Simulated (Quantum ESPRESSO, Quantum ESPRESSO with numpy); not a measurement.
# LiHF2: Seebeck coefficient, 900 K against p-type doping, fitted and tested on a withheld row

System: LiHF2, 1 Li, 1 H and 2 F in the cell, space group R-3m. Cell as run: a = 4.648, b = 4.648, c = 4.648 Å, angles 36.1, 36.1, 36.1°, 4 atoms. From the study “Band extrema and thermoelectric coefficients of LiHF2”.

Method: DFT LDA, scalar-relativistic, plane waves, GBRV ultrasoft pseudopotentials (Quantum ESPRESSO 7.5). Settings shared by all rows: cutoff 45 Ry. Semilocal functionals usually give gaps that are too small, and light masses that are too light along with them.

Mean of the diagonal.

Results; the value marked ? is withheld:

| p-type doping (cm⁻³) | Seebeck coefficient, 900 K (μV/K) |
| --- | --- |
| 1.000e17 | 1126.0 |
| 1.000e18 | 927.6 |
| 3.000e18 | 833.0 |
| 1.000e19 | ? |
| 3.000e19 | 634.6 |
| 1.000e20 | 530.9 |
| 3.000e20 | 436.5 |
| 1.000e21 | 333.7 |

**Question.** Choose a law, fit it, and give the withheld Seebeck coefficient, 900 K (p-type doping = 1.000e19 cm⁻³).

**Law.** For a non-degenerate semiconductor the Seebeck coefficient moves by (k/e) ln 10 = 198 μV/K for each decade of carriers, a straight line in log10 n. Only rows with |S| over 200 μV/K (a picked bound, near the onset of degeneracy) and past any maximum of |S| are used. In symbols, S = c0 + c1 log10 n, with Seebeck coefficient, 900 K in μV/K.

**Fit.** Least squares on 7 rows: the means are 19.2044 for log10 n and 688.9 for the value; the sums about the means are Sxx = 12.39 and Sxy = -2455.36. So c1 = Sxy/Sxx = -198.172 and c0 = 688.9 − c1 × 19.2044 = 4494.68.

| p-type doping (cm⁻³) | log10 n | computed | fit | computed − fit |
| --- | --- | --- | --- | --- |
| 1.000e17 | 17 | 1126.0 | 1125.76 | 0.24 |
| 1.000e18 | 18 | 927.6 | 927.58 | 0.02 |
| 3.000e18 | 18.477 | 833.0 | 833.06 | -0.06 |
| 3.000e19 | 19.477 | 634.6 | 634.88 | -0.28 |
| 1.000e20 | 20 | 530.9 | 531.24 | -0.34 |
| 3.000e20 | 20.477 | 436.5 | 436.71 | -0.21 |
| 1.000e21 | 21 | 333.7 | 333.07 | 0.63 |

The slope is -198 μV/K a decade, 100 % of the non-degenerate 198.

**Prediction.** At p-type doping = 1.000e19 cm⁻³, log10 n = 19, so the law predicts 729.41 μV/K. The computed value is 729.2 μV/K, 0.21 below the prediction (under 0.1 % of it). The row lies between fitted rows, so this is an interpolation. The miss is smaller than the rms residual of the fit, 0.32.

Wall times in the study that this comes from, which may hold more runs than are used here (Quantum ESPRESSO's pw.x, LDA, LiHF2, 4 atoms, cutoff 45 Ry), all on 4 MPI ranks of Intel Xeon 6975P-C (Granite Rapids), shared host:

| run | k-mesh | dense mesh | runs | wall time |
| --- | --- | --- | --- | --- |
| SCF | 9×9×9 | – | 2 | 5.2 to 6.4 s each |
| cell relaxation | 9×9×9 | – | 1 | 35 s |
| states at fixed density | 12×12×12 | 12×12×12 | 1 | 9.3 s |
| bands at fixed density | – | – | 4 | 2.2 to 9.1 s each |

Each time is that of one step. Some steps read the files of earlier runs, which need not all be listed here.

[Hosts, paths, dates, database ids (printed as entryN), source tags and the programs' standing remarks are cut or masked in the printed files.]
